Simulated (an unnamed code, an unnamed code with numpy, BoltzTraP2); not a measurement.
**What limits the mobility in KBr**

Wanted: Fröhlich constants, polaron energies and a first estimate of mobilities in KBr. The cell was relaxed beforehand at this level; its volume lies 10.0 % under that of the starting entry.

Program: the unnamed code. Level of theory: DFT LDA, scalar-relativistic, plane waves, PAW. Results are calculated unless marked as measured.

### 1. The structure

Symmetry: Fm-3m, No. 225, cubic system. The conventional cell has a = 6.375 Å, b = 6.375 Å, c = 6.375 Å, α = 90.00°, β = 90.00°, γ = 90.00°. K has 6 Br at 3.19 Å nearest. Nearest to Br lie 6 K at 3.19 Å. Farther neighbours and most contacts between anions are not listed.

As a file:

```cif
data_structure
_symmetry_space_group_name_H-M 'P 1'
_symmetry_Int_Tables_number 1
_cell_length_a 4.5079
_cell_length_b 4.5079
_cell_length_c 4.5079
_cell_angle_alpha 60.000
_cell_angle_beta 60.000
_cell_angle_gamma 60.000
_cell_volume 64.77
loop_
_atom_site_label
_atom_site_type_symbol
_atom_site_fract_x
_atom_site_fract_y
_atom_site_fract_z
_atom_site_occupancy
K1 K 0.00000 0.00000 0.00000 1
Br2 Br 0.50000 0.50000 0.50000 1
```

### 2. Tighter thresholds

The runs that follow take small differences, which need a base closer to rest than an ordinary relaxation gives.

input.yaml reads:

```yaml
crystal:
  lattice:
    - [0.0, 3.1875607708, 3.1875607708]
    - [3.1875607708, 0.0, 3.1875607708]
    - [3.1875607708, 3.1875607708, 0.0]
  atoms:
    - { symbol: K, position: [0.0, 0.0, 0.0] }
    - { symbol: Br, position: [0.5, 0.5, 0.5] }
kpoints:
  mp_grid: { grid: [6, 6, 6] }
hamiltonian:
  xc: lda
scf:
  occupations: { method: fixed }
output:
  forces: true
  stress: true
  eigenvalues: true
relax:
  adjacent_minimum: "off"
  f_tol: 0.001
  max_steps: 60
  cell: { stress_tol: 0.01 }
```

Launch:

```
$ dft run input.yaml --threads 2 --pin off --max-ram 5120MiB --backend cpu --events-out ev --progress --plain --runs-dir out
```

Numbers of over 12 decimals in the logs are rounded to 6 here.

Output:

```text
Engine: dft, x86_64-unknown-linux-gnu
Pseudopotentials: kind: paw
Pseudopotential: K, paw, valence charge 9, recommended cutoff 420 eV (normal), K.paw
Pseudopotential: Br, paw, valence charge 7, recommended cutoff 420 eV (normal), Br.paw
Functional definition: SPW92
  exchange = slater_x
  correlation = pw_c
Crystal: 2 atoms, lattice volume = 64.775 Å³
Basis set: ecut = 420 eV, 1243 PW (Γ)
[...]
--- Relaxed structure (3 steps of the walk, 3 accepted, 1 SCFs on fresh bases) ---
  F+E_penalty+E_count = -4193.63794203 eV   max|allowed force component| = 2.643e-29 eV/Å   (the final SCF, on the basis selected at the relaxed cell)
  cell:  # Å, volume = 64.6675 Å³
    - [0, 3.185801, 3.185801]
    - [3.185801, 0, 3.185801]
    - [3.185801, 3.185801, 0]
  atoms:
    - { symbol: K, position: [0, 0, 0] }
    - { symbol: Br, position: [0.500000, 0.500000, 0.500000] }
[key lines of the parts left out:]
SCF converged after 6 iterations
Free energy (F): -4193.637942 eV
Fermi energy:    1.555280 eV
P = ⅓ Tr σ = 0.0001 GPa (0.001 kbar)
```

Elapsed: 1.5 s, on 2 threads of Intel Xeon Platinum 8488C (Sapphire Rapids), shared host; peak memory 0.36 GiB; 2.8 s of CPU time.

Little changed from the start: no atom moved by 0.005 Å and no cell edge by 0.1 %.

This step gave:

- free energy: -4193.6379 eV
- pressure: 1.01e-4 GPa
- energy per atom: -2096.8190 eV
- volume per atom: 32.33 Å³
- VBM k: 0, 0, 0
- CBM k: 0, 0, 0
- gap on the ground-state mesh: 4.321 eV
- direct gap on the ground-state mesh: 4.321 eV

### 3. Curvature at the band edges

Central differences along 13 directions give the curvature at each extremum. Two step lengths are used, which the caption names.

input.yaml reads:

```yaml
crystal:
  lattice:
    - [0.0, 3.1858006224, 3.1858006224]
    - [3.1858006224, 0.0, 3.1858006224]
    - [3.1858006224, 3.1858006224, 0.0]
  atoms:
    - { symbol: K, position: [0.0, 0.0, 0.0] }
    - { symbol: Br, position: [0.5, 0.5, 0.5] }
kpoints:
  mp_grid: { grid: [6, 6, 6] }
hamiltonian:
  xc: lda
scf:
  occupations: { method: gaussian, width: 0.01 }
  n_extra_bands: 8
output:
  eigenvalues: true
  eigenstates:
    kpoints:
      - [0.0, 0.0, 0.0]
      - [0.0, 0.004056287, 0.004056287]
      - [0.004056287, 0.0, 0.004056287]
      - [0.004056287, 0.004056287, 0.0]
      - [0.002868228, 0.002868228, 0.005736457]
      - [-0.002868228, 0.002868228, 0.0]
      - [0.002868228, 0.005736457, 0.002868228]
      - [-0.002868228, 0.0, 0.002868228]
      [... 98 more points cut here ...]
checkpoint:
  read: start.run
  write: ck
  compress: false
  write_wavefunctions: false
  write_every: 100000
```

Output:

```text
[...]
Crystal: 2 atoms, lattice volume = 64.667 Å³
Basis set: ecut = 420 eV, 1243 PW (Γ)
Bands: 16, of which v1, the nominal top of the filled ones, is band 8 counted from 1 (7 counted from 0)
Symmetry: 48 space group operations
[...]
k-points: 16 of 216
[...]
--- Band table (eV; the first three rows and the last of 16) ---
  k-point 0: bands = [... 4 lower, -9.3908, 1.5553, 1.5553, 1.5553, 5.8763, 8.9072, 8.9072, 8.9072, ... 4 higher]
  k-point 1: bands = [... 4 lower, -9.3131, 1.0823, 1.4327, 1.4327, 6.6261, 8.7742, 9.2696, 9.2696, ... 4 higher]
  k-point 2: bands = [... 4 lower, -9.1682, 0.3691, 1.2071, 1.2071, 7.7010, 9.2393, 10.2394, 10.2394, ... 4 higher]
  k-point 15: bands = [... 4 lower, -9.3215, 0.7099, 0.9491, 1.0157, 7.8303, 9.5977, 9.8132, 10.9456, ... 4 higher]
[key lines of the parts left out:]
SCF converged after 2 iterations
Free energy (F): -4193.637942 eV
Fermi energy:    3.715800 eV
```

It took 1.6 s on 2 threads; peak memory 0.37 GiB; 3 s of CPU time.

Numbers from this step:

```yaml
gap: 4.321 eV
least_direct_gap_at_the_extrema: 4.321 eV
```

Principal masses from central differences at 0.008 and 0.03 1/Å; none where several bands meet, where no mass tensor could be fitted or where the gap at the point is too small for a parabola. Band extrema:

```csv
band,point,k1,k2,k3,valleys in the zone,degeneracy,E - E_VBM (eV),direct gap there (eV),m1 (m_e),m2 (m_e),m3 (m_e),DOS mass of one valley (m_e),conductivity mass (m_e),non-parabolicity (1/eV)
conduction,Γ,0,0,0,1,1,4.321,4.321,0.343,0.343,0.343,0.343,0.343,-
valence,Γ,0,0,0,1,3,0,4.321,-,-,-,-,-,-
```

The refined gap is 4.321 eV, within a few meV of the value on the ground-state mesh. The valence top is threefold here, which spin–orbit coupling would split.

### 4. Deformation potentials

Levels of different cells share no zero. Differences between bands need none; single edges are taken against the potential at the nuclei and a deep semicore band.

This step: DFT LDA, scalar-relativistic, plane waves, PAW (unnamed code with numpy post-processing).

Numbers from this step:

| Property | Result |
| --- | --- |
| bulk modulus | 20.3 GPa |
| conduction volume potential | -1.233 eV, from the deepest semicore band |
| valence volume potential | 1.734 eV, from the deepest semicore band |
| C11 | 50.3 GPa |
| C12 | 5.3 GPa |
| C44 | 5.1 GPa |
| shear deformation potential b | -0.343 eV (Bir-Pikus, valence band at Γ) |
| shear deformation potential d | -1.398 eV (Bir-Pikus, valence band at Γ) |
| volume deformation potential of the gap | -2.967 eV, dE_gap/dlnV |
| pressure coefficient of the gap | 146.2 meV/GPa |

Central differences at +-0.005; hydro per unit volume strain; trig: xy = yz = xz; mean over a degenerate set; potential at the nuclei: smooth potential under a Gaussian of 0.2 Å, mean over atoms; neither reference gives absolute potentials. Deformation, by row:

```csv
strain,band,point,kx (Å⁻¹),ky (Å⁻¹),kz (Å⁻¹),"dE/d(strain), from the electrostatic potential at the nuclei (eV)",the same from the deepest semicore band (eV),lowest branch less the mean (eV),highest branch less the mean (eV)
hydro,conduction,Γ,0,0,0,-2.13,-1.233,-,-
hydro,valence,Γ,0,0,0,0.837,1.734,0,0
zz,conduction,Γ,0,0,0,-2.133,-1.237,-,-
zz,valence,Γ,0,0,0,0.832,1.728,-0.687,0.343
trig,conduction,Γ,0,0,0,-0.011,-0.007,-,-
trig,valence,Γ,0,0,0,-0.005,-0.002,-4.844,2.422
```

One per cent more volume, by uniform scaling, moves the gap of 4.32 eV by -30 meV.

### 5. Linear response at Γ

The response to fields and displacements at Γ gives ε∞, the Born charges and the optical modes.

This step: DFT LDA, scalar-relativistic, plane waves, PAW (unnamed code).

input.yaml, the sections that differ from step 3:

```yaml
scf:
  occupations: { method: fixed }
output:
  eigenvalues: true
phonons:
  method: dfpt
  dielectric: true
  rigid_motions: translations
# crystal, kpoints, hamiltonian: as in step 3
# checkpoint: removed
```

Output:

```text
[...]
Crystal: 2 atoms, lattice volume = 64.667 Å³
Basis set: ecut = 420 eV, 1243 PW (Γ), exchange–correlation on 64×64×64 points (8 copies of the dense FFT grid, shifted against one another)
Bands: 12, of which v1, the nominal top of the filled ones, is band 8 counted from 1 (7 counted from 0)
Symmetry: 48 space group operations
k-points: 30 of 216 (irreducible under 8 space group operations, time reversal used)
[...]
optical modes at Γ + LO–TO along q̂ = [1.0000, 0.0000, 0.0000]:
      ω (cm⁻¹)  modes    IR ((D/Å)²/amu)
[...]
optical modes at Γ + LO–TO along q̂ = [0.0000, 1.0000, 0.0000]:
      ω (cm⁻¹)  modes    IR ((D/Å)²/amu)
        129.94      2             2.1312
        172.11      1             1.0656
  optical modes at Γ + LO–TO along q̂ = [0.0000, 0.0000, 1.0000]:
      ω (cm⁻¹)  modes    IR ((D/Å)²/amu)
        129.94      2             2.1312
        172.11      1             1.0656
[key lines of the parts left out:]
SCF converged after 8 iterations
Free energy (F): -4193.637941 eV
Fermi energy:    1.555288 eV
```

Run time: 8.3 s. Hardware: 2 threads; peak memory 0.47 GiB; 16 s of CPU time.

This step gave:

```yaml
gamma_frequencies: 0, 0, 0, 129.9, 129.9, 129.9 cm⁻¹ (negative: imaginary), no LO-TO term
point_group: m-3m
```

ε∞:

```
2.76 0.00 0.00
0.00 2.76 0.00
0.00 0.00 2.76
```

ε₀ (ions relaxed, fixed cell):

```
4.84 0.00 0.00
0.00 4.84 0.00
0.00 0.00 4.84
```

Born charge (rows field, columns displacement) (e), principal values of the symmetric part by kind of site:

```csv
atom,atoms with these values,low,middle,high,mean
K1,1,1.10,1.10,1.10,1.10
Br2,1,-1.10,-1.10,-1.10,-1.10
```

In full for K1:

```
1.10 0.00 0.00
0.00 1.10 0.00
0.00 0.00 1.10
```

Transverse modes. Lines of the infrared spectrum (strongest = 100):

```csv
position (cm⁻¹),label,"IR intensity ((D/A)^2/amu), degenerate modes summed, relative"
130,T1u,100
```

No LO-TO term; unit eigenvectors of the mass-weighted matrix. The modes at Γ (shares of kinetic energy by element, %):

```csv
mode,frequency (cm⁻¹),symmetry,K %,Br %
1,0.0,T1u,33,67
2,0.0,T1u,33,67
3,0.0,T1u,33,67
4,129.9,T1u,67,33
5,129.9,T1u,67,33
6,129.9,T1u,67,33
```

Displacements in mode 5 (129.9 cm⁻¹), the largest set to 1:
```
K1   0.00  0.13  1.00
Br2  0.00 -0.06 -0.49
```

The ions raise the dielectric constant from 2.76 to 4.84, as means over the axes. At Γ itself the modes leave out the LO-TO term; with it the longitudinal polar modes lie above their transverse partners.

### 6. Models fed with these numbers

The masses and dielectric data now enter closed formulas: Feynman's polaron for polar coupling, and, with the potentials and the stiffness, relaxation times for acoustic, polar and impurity scattering.

This step: DFT LDA, scalar-relativistic, plane waves, PAW (unnamed code with numpy post-processing).

Parabolic valleys; elastic rates added, polar scattering with in-scattering (Rode's ladder). Electrons at 300 K, model:

```csv
n = N_ionised (cm^-3),mobility (cm²/Vs),|S| (uV/K),conductivity (S/cm),power factor (uW/cm K²)
1.00e15,52,953,0.00833,0.00757
1.00e16,51.2,757,0.082,0.047
1.00e17,48,565,0.77,0.246
1.00e18,41.9,378,6.71,0.96
1.00e19,38.7,192,62.1,2.29
1.00e20,36.5,61,585,2.14
```

Isotropic Froehlich model, one effective LO mode; binding, v, w, mass and radius near 0 K, while the mobility takes v and w at 300 K. Polarons, by row:

```csv
carrier,Froehlich alpha,alpha hw (meV),Feynman binding energy (meV),v,w,model mass v²/w² (band masses),radius (Å),Hellwarth mobility at 300 K (cm²/Vs)
electron,2.31,49.2,51,3.25,2.62,1.54,37.1,33.1
hole,5.83,124,140,4.56,1.86,6.02,8,0.837
```

300 K, model. The mobility, electron, mobility by carriers:

```csv
carriers (cm^-3),"mobility, electron, mobility (cm²/Vs)"
1.0e15,52
1.0e16,51.2
1.0e17,48
1.0e18,41.9
1.0e19,38.7
1.0e20,36.5
```

Models at n = N_ionised = 1e16 cm^-3; no intervalley or optical deformation scattering. The electron mobility by temperature; values in cm²/Vs:

```csv
temperature (K),Hellwarth polaron,acoustic,polar optical,impurity,total
100,107,1.1e5,367,2950,269
150,59,60100,135,4580,120
200,44.3,39100,82.6,6350,78.1
300,33.1,21300,52.3,10200,51.2
400,28.2,13800,42,14500,41.5
500,25.3,9890,36.5,19100,36.2
700,21.7,5970,30.4,29100,30.1
```

Models at n = N_ionised = 1e16 cm^-3; no intervalley or optical deformation scattering. Table of hole mobility, Hellwarth polaron by temperature:

```csv
temperature (K),"hole mobility, Hellwarth polaron (cm²/Vs)"
100,2.22
150,1.2
200,0.962
300,0.837
400,0.801
500,0.78
700,0.748
```

Formulas: α = (e²/4πε₀ħ)(1/ε∞ − 1/ε₀)√(m/2ħω) with the density-of-states mass of one valley; Feynman's variational v and w at temperature (Ōsaka), with Hellwarth's mobility on the conductivity mass; acoustic rate ∝ D² kT g(E)/C; Brooks–Herring impurities; elastic rates added at each energy, and the polar term solved with its in-scattering on Rode's ladder of energies E ± ħω; hydrogenic level 13.6 eV · m/ε₀² on the conductivity mass. The relaxation-time rows were computed again from the same inputs, since a first pass had left out the in-scattering and read low.

The models took:

| Quantity | Value |
| --- | --- |
| masses from | DFT LDA, scalar-relativistic, plane waves, PAW  |
| coupling from | DFT LDA, scalar-relativistic, plane waves, PAW  |
| ε∞ | 2.759  |
| ε static | 4.841  |
| LO energy | 21.34 meV, effective (Hellwarth-Biaggio B) |
| longitudinal modulus | 36.3 GPa |
| potential reference | deepest semicore band  |
| electron DOS mass | 0.343 m_e, one valley and band |
| electron conductivity mass | 0.343 m_e |
| electron valleys or bands | 1  |
| electron deformation potential | 1.23 eV (0.5 at least) |
| hole DOS mass | 2.2 m_e, one valley and band |
| hole conductivity mass | 2.39 m_e |
| hole valleys or bands | 3  |

### 7. Results

| Item | Value |
| --- | --- |
| electron polaron | α = 2.31, binding 51 meV, Hellwarth mobility (polar modes) 33.1 cm²/Vs at 300 K |
| hole polaron | α = 5.83, binding 140 meV, Hellwarth mobility (polar modes) 0.837 cm²/Vs at 300 K |
| electron mobility, model, 300 K, 1e17 cm⁻³ | 48 cm²/Vs |

**Reading.** The relaxation-time mobilities include in-scattering, computed again from the inputs after a first pass without it. Both carriers couple with intermediate strength, and form large polarons of raised mass. No relaxation-time mobility is given for the hole: its polar coupling is too strong for a scattering picture. The continuum model cannot tell whether a carrier traps itself on a few atoms, as holes do in many halides and oxides. Two models stand side by side: the polaron model dresses the carrier and counts polar modes alone, while the relaxation-time model keeps the bare mass and adds acoustic and impurity scattering, so their mobilities need not agree. Hellwarth's formula also reads low where kT is well under the phonon energy, by about 3kT/2ħω. For electrons at 300 K and 1e16 cm⁻³ the polar optical scattering limits the model's mobility. These are closed-form models on parabolic, isotropic bands, good for trends. They leave out intervalley, optical deformation and piezoelectric scattering, so where polar coupling is weak the mobilities can be several times too high, for holes up to ten times. Semilocal functionals usually give gaps that are too small, and light masses that are too light along with them. Spin–orbit coupling is left out, which can shift and split bands of the heavier elements.

[Launcher and loader lines and one remark on files are left out of these logs.]

[Logs are printed without paths, hosts, clocks, repeated set-up lines and the standing remarks that a program may print on its own settings, such as how far it seeks lower states.]

[Hosts, paths, dates, database ids (printed as entryN), source tags and the programs' standing remarks are cut or masked in the printed files.]
